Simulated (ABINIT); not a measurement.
## A GW chain in ABINIT: PbI2 (P-3m1)

Aim: the G0W0 gap of PbI2 (P-3m1) on PBE with spin-orbit coupling, step by step.

Program: ABINIT 10.8.3. Level of theory: PBE and many-body steps on it, plane waves. Results are calculated unless marked as measured.

**1. The starting structure**

The structure is trigonal, space group P-3m1 (No. 164). The conventional cell has a = 4.555 Å, b = 4.555 Å, c = 6.977 Å, α = 90.00°, β = 90.00°, γ = 120.00°. Nearest to Pb lie 6 I at 3.21 Å. Nearest to I lie 3 Pb at 3.21 Å. Farther neighbours and most contacts between anions are not listed.

The cell and positions come from the Crystallography Open Database and are kept as given unless a step says otherwise.

**2. Ground state**

This step: ABINIT 10.8.3; DFT, PBE with spin-orbit coupling, plane waves, norm-conserving pseudopotentials.

The ground-state density comes first.

Contents of run.abi:

```
acell 3*1.0 Angstrom
rprim 
  4.554999999978 0.000000000005 0.000000000000
  -2.277499999993 3.944745714217 0.000000000000
  0.000000000000 0.000000000000 6.977000000000
ntypat 2
znucl 82 53
natom 3
typat 1 2 2
xred 
  0.000000000000 0.000000000000 0.000000000000
  0.333333333333 0.666666666667 0.265000000000
  0.666666666667 0.333333333333 0.735000000000
pp_dirpath "pseudos"
pseudos "Pb.upf, I.upf"
ecut 31
nspinor 2
ngkpt 3 3 4
nshiftk 1
shiftk 0 0 0
kptopt 1
chksymbreak 0
nband 38
occopt 1
tolvrs 1e-10
nstep 60
prtwf 0
optforces 0
optstress 0
indata_prefix "in"
outdata_prefix "out"
tmpdata_prefix "tmp"
```

On the command line:

```console
$ OMP_NUM_THREADS=1 mpirun -n 4 abinit run.abi > log
```

Numbers of over 12 decimals in the logs are rounded to 6 here.

The log of the run:

```text
.Version 10.8.3 of ABINIT. v10.8.2 released Aug 2026.

 Symmetries : space group P-3 m 1 (#164); Bravais hP (primitive hexag.)
================================================================================
 Values of the parameters that define the memory need of the present run
     intxc =       0    ionmov =       0      iscf =       7    lmnmax =      18
     lnmax =      18     mgfft =      72  mpssoang =       5    mqgrid =    3305
     natom =       3  nloc_mem =       1    nspden =       1   nspinor =       2
    nsppol =       1      nsym =      12    n1xccc =    2501    ntypat =       2
    occopt =       1   xclevel =       2
-    mband =          38        mffmem =           1         mkmem =           3
       mpw =        7018          nfft =      145800          nkpt =          10
================================================================================
  Rough estimation (10% accuracy) of disk space for files :
================================================================================

--------------------------------------------------------------------------------
------------- Echo of variables that govern the present computation ------------
--------------------------------------------------------------------------------
 -outvars: echo values of preprocessed input variables --------
            acell      1.8897261259E+00  1.8897261259E+00  1.8897261259E+00 Bohr

      chksymbreak           0
             ecut      3.10000000E+01 Hartree
-          fftalg         312

              ixc     -101130
              kpt      0.00000000E+00  0.00000000E+00  0.00000000E+00
                       3.33333333E-01  0.00000000E+00  0.00000000E+00
                       3.33333333E-01  3.33333333E-01  0.00000000E+00
                       0.00000000E+00  0.00000000E+00  2.50000000E-01
                       3.33333333E-01  0.00000000E+00  2.50000000E-01
                      -3.33333333E-01  0.00000000E+00  2.50000000E-01
                       3.33333333E-01  3.33333333E-01  2.50000000E-01
                       0.00000000E+00  0.00000000E+00  5.00000000E-01
                       3.33333333E-01  0.00000000E+00  5.00000000E-01
                       3.33333333E-01  3.33333333E-01  5.00000000E-01
         kptrlatt        3    0    0      0    3    0      0    0    4
          kptrlen      2.58231075E+01
P           mkmem           3
            natom           3
            nband          38
            ngfft          45      45      72
             nkpt          10
          nspinor           2
            nstep          60
             nsym          12
           ntypat           2
              occ      1.000000  1.000000  1.000000  1.000000  1.000000  1.000000
                       1.000000  1.000000  1.000000  1.000000  1.000000  1.000000
                       1.000000  1.000000  1.000000  1.000000  1.000000  1.000000
                       1.000000  1.000000  1.000000  1.000000  1.000000  1.000000
                       1.000000  1.000000  1.000000  1.000000  0.000000  0.000000
                       0.000000  0.000000  0.000000  0.000000  0.000000  0.000000
                       0.000000  0.000000
        optforces           0
        optstress           0
            prtwf           0
            rprim      4.5550000000E+00  5.0000000000E-12  0.0000000000E+00
                      -2.2775000000E+00  3.9447457142E+00  0.0000000000E+00
[...]
spgroup         164

           tolvrs      1.00000000E-10

             xred      0.0000000000E+00  0.0000000000E+00  0.0000000000E+00
[...]
znucl       82.00000   53.00000

================================================================================

 chkinp: Checking input parameters for consistency.

================================================================================
== DATASET  1 ==================================================================
-   mpi_nproc: 4, omp_nthreads: 1 (-1 if OMP is not activated)

--- !DatasetInfo
iteration_state: {dtset: 1, }
dimensions: {natom: 3, nkpt: 10, mband: 38, nsppol: 1, nspinor: 2, nspden: 1, mpw: 7018, }
cutoff_energies: {ecut:  31.0, pawecutdg:  -1.0, }
electrons: {nelect:   2.80000000E+01, charge:   0.00000000E+00, occopt:   1.00000000E+00, tsmear:   1.00000000E-02, }

 Real(R)+Recip(G) space primitive vectors, cartesian coordinates (Bohr,Bohr^-1):
 R(1)=  8.6077025  0.0000000  0.0000000  G(1)=  0.1161750  0.0670737  0.0000000
 R(2)= -4.3038513  7.4544890  0.0000000  G(2)=  0.0000000  0.1341474  0.0000000
 R(3)=  0.0000000  0.0000000 13.1846192  G(3)=  0.0000000  0.0000000  0.0758460
 Unit cell volume ucvol=  8.4600459E+02 bohr^3
 Angles (23,13,12)=  9.00000000E+01  9.00000000E+01  1.20000000E+02 degrees

 getcut: wavevector=  0.0000  0.0000  0.0000  ngfft=  45  45  72
         ecut(hartree)=     31.000   => boxcut(ratio)=   2.03948

--- Pseudopotential description ------------------------------------------------
- Pb Generated using ONCVPSP code by D. R. Hamann
- 82.00000  14.00000  180423                  znucl, zion, pspdat
12 -101130 2 -1 1782                          pspcod,pspxc,lmax,lloc,mmax
     nproj     2     4     3     0
     spin-orbit psp
        nprojso     4     3     0
  pspatm : epsatm=   44.50304728
         --- l  ekb(1:nproj) -->
[...]
1    4.378595    0.617448    0.055848    0.011093
             2   -3.239217   -0.842415   -0.000079
  spin-orbit 1    0.762439   -0.691061    0.170868   -0.074416
  spin-orbit 2    0.117451    0.040302   -0.001054
 pspatm: atomic psp has been read  and splines computed

- I Generated using ONCVPSP code by D. R. Hamann
- 53.00000   7.00000  180423                  znucl, zion, pspdat
12 -101130 2 -1 1210                          pspcod,pspxc,lmax,lloc,mmax
     nproj     2     4     4     0
     spin-orbit psp
        nprojso     4     4     0
  pspatm : epsatm=   19.15675463
         --- l  ekb(1:nproj) -->
[...]
1    3.997763    0.747877    0.008227    0.000022
             2    4.180861    0.714097    0.003511    0.000039
  spin-orbit 1   -0.419626    0.211238    0.050102   -0.000483
  spin-orbit 2    0.305294   -0.042129    0.013865   -0.001013
 pspatm: atomic psp has been read  and splines computed

   2.31886358E+03                                ecore*ucvol(ha*bohr**3)
--------------------------------------------------------------------------------

_setup2: Arith. and geom. avg. npw (full set) are    6975.361    6975.343

================================================================================

--- !BeginCycle
iteration_state: {dtset: 1, }
solver: {iscf: 7, nstep: 60, nline: 4, wfoptalg: 0, }
tolerances: {tolvrs: 1.00E-10, }

     iter   Etot(hartree)      deltaE(h)  residm     vres2
 ETOT  1  -95.896249281635    -9.590E+01 2.178E-01 1.665E+02
 ETOT  2  -96.192149485624    -2.959E-01 5.841E-03 1.039E+01
 ETOT  3  -96.193465868016    -1.316E-03 1.636E-03 4.737E-01
 ETOT  4  -96.193481060694    -1.519E-05 4.927E-04 9.938E-02
 ETOT  5  -96.193484500190    -3.439E-06 5.840E-04 1.310E-02
 ETOT  6  -96.193485075665    -5.755E-07 1.770E-04 1.775E-03
 ETOT  7  -96.193485148031    -7.237E-08 1.381E-04 1.950E-04
 ETOT  8  -96.193485155831    -7.800E-09 6.058E-05 8.389E-06
 ETOT  9  -96.193485156117    -2.864E-10 3.792E-05 1.009E-07
 ETOT 10  -96.193485156117     3.411E-13 2.054E-05 2.730E-09
 ETOT 11  -96.193485156120    -3.197E-12 1.556E-05 1.229E-10
 ETOT 12  -96.193485156123    -2.444E-12 2.057E-05 8.689E-12

 At SCF step   12       vres2   =  8.69E-12 < tolvrs=  1.00E-10 =>converged.

--- !ResultsGS
iteration_state: {dtset: 1, }
comment   : Summary of ground state results
lattice_vectors:
- [  8.6077025,   0.0000000,   0.0000000, ]
- [ -4.3038513,   7.4544890,   0.0000000, ]
- [  0.0000000,   0.0000000,  13.1846192, ]
lattice_lengths: [   8.60770,    8.60770,   13.18462, ]
lattice_angles: [ 90.000,  90.000, 120.000, ] # degrees, (23, 13, 12)
lattice_volume:   8.4600459E+02
convergence: {deltae: -2.444E-12, res2:  8.689E-12, residm:  2.057E-05, diffor:  0.000E+00, }
etotal    :  -9.61934852E+01
entropy   :   0.00000000E+00
fermie    :   5.36700430E-02
cartesian_stress_tensor: null
pressure_GPa: null
xred      :
- [  0.0000E+00,   0.0000E+00,   0.0000E+00, Pb]
- [  3.3333E-01,   6.6667E-01,   2.6500E-01,  I]
- [  6.6667E-01,   3.3333E-01,   7.3500E-01,  I]
cartesian_forces: null
force_length_stats: {min: null, max: null, mean: null, }

 Integrated electronic density in atomic spheres:
 ------------------------------------------------
 Atom  Sphere_radius  Integrated_density
[...]
2        2.00000          2.86489931
    3        2.00000          2.86489931
================================================================================

 ----iterations are completed or convergence reached----

 Mean square residual over all n,k,spin=   91.540E-09; max=  20.565E-06
 reduced coordinates (array xred) for    3 atoms
       0.000000000000      0.000000000000      0.000000000000
       0.333333333333      0.666666666667      0.265000000000
       0.666666666667      0.333333333333      0.735000000000
 rms dE/dt=  0.0000E+00; max dE/dt=  0.0000E+00; dE/dt below (all hartree)
    1       0.000000000000      0.000000000000      0.000000000000
    2       0.000000000000      0.000000000000      0.000000000000
    3       0.000000000000      0.000000000000      0.000000000000

 cartesian coordinates (angstrom) at end:
    1      0.000000     0.000000     0.000000
    2     -2.67e-12     2.629830     1.848905
    3      2.277500     1.314915     5.128095
 length scales=  1.889726125908  1.889726125908  1.889726125908 bohr
              =  1.000000000000  1.000000000000  1.000000000000 angstroms
 prteigrs : about to open file out_EIG
 Fermi (or HOMO) energy (hartree) =   0.05367   Average Vxc (hartree)=  -0.30251
 Eigenvalues (hartree) for nkpt=  10  k points:
 kpt#   1, nband= 38, wtk=  0.02778, kpt=  0.0000  0.0000  0.0000 (reduced coord)
  -0.59300   -0.59300   -0.59299   -0.59299   -0.49904   -0.49904   -0.49861   -0.49861
  -0.49836   -0.49836   -0.40112   -0.40112   -0.37406   -0.37406   -0.20244   -0.20244
  -0.01722   -0.01722   -0.01287   -0.01287    0.01737    0.01737    0.02351    0.02351
   0.02479    0.02479    0.03170    0.03170    0.11291    0.11291    0.16727    0.16727
   0.19235    0.19235    0.28406    0.28406    0.32418    0.32418
 prteigrs : prtvol=0 or 1, do not print more k-points.

--- !EnergyTerms
iteration_state     : {dtset: 1, }
comment             : Components of total free energy in Hartree
kinetic             :  4.07981090312165E+01
hartree             :  2.53680915895059E+01
xc                  : -2.78344644139213E+01
Ewald energy        : -5.60272800698136E+01
psp_core            :  2.74095863185341E+00
local_psp           : -7.07511394395016E+01
non_local_psp       : -1.04877604854619E+01
total_energy        : -9.61934851561226E+01
total_energy_eV     : -2.61755807893029E+03
band_energy         : -7.42675255307057E+00

== END DATASET(S) ==============================================================
================================================================================

 -outvars: echo values of variables after computation  --------
           etotal     -9.6193485156E+01
            nband          38
             nkpt          10
          spgroup         164
 [... the other variables as echoed above ...]

 Calculation completed.
```

Run time: 1.9 min. Hardware: 4 MPI ranks of Arm Neoverse V1, shared host; peak memory 0.47 GiB.

Numbers from this step:

| Quantity | Value |
| --- | --- |
| total energy | -2617.5581 eV |
| gap | 1.430 eV |
| k of the valence top | 0, 0, 0.5 |
| k of the conduction bottom | 0, 0, 0.5 |
| least direct gap | 1.430 eV |

The gap is direct, at (0.000, 0.000, 0.500).

(Continued in part 2 of 3.)

[Paths, hosts, dates, memory and timing lines, banners, echoed tables and standing remarks are left out of the program output.]

[Logs are printed without paths, hosts, clocks, repeated set-up lines and the standing remarks that a program may print on its own settings, such as how far it seeks lower states.]

[Runs of the session that timed out or met a known fault of the program may be left out.]

[Hosts, paths, dates, database ids (printed as entryN), source tags and the programs' standing remarks are cut or masked in the printed files.]

[G0W0 gaps are taken among the corrected bands and points alone; a level outside them can change the order at an edge.]

[Where the unnamed code stands beside ABINIT at settings called matched, ABINIT's density can come from a denser mesh and the files from another edition; pairs whose starting gaps differed by over 0.03 eV were left out, so agreement reads better than it is.]
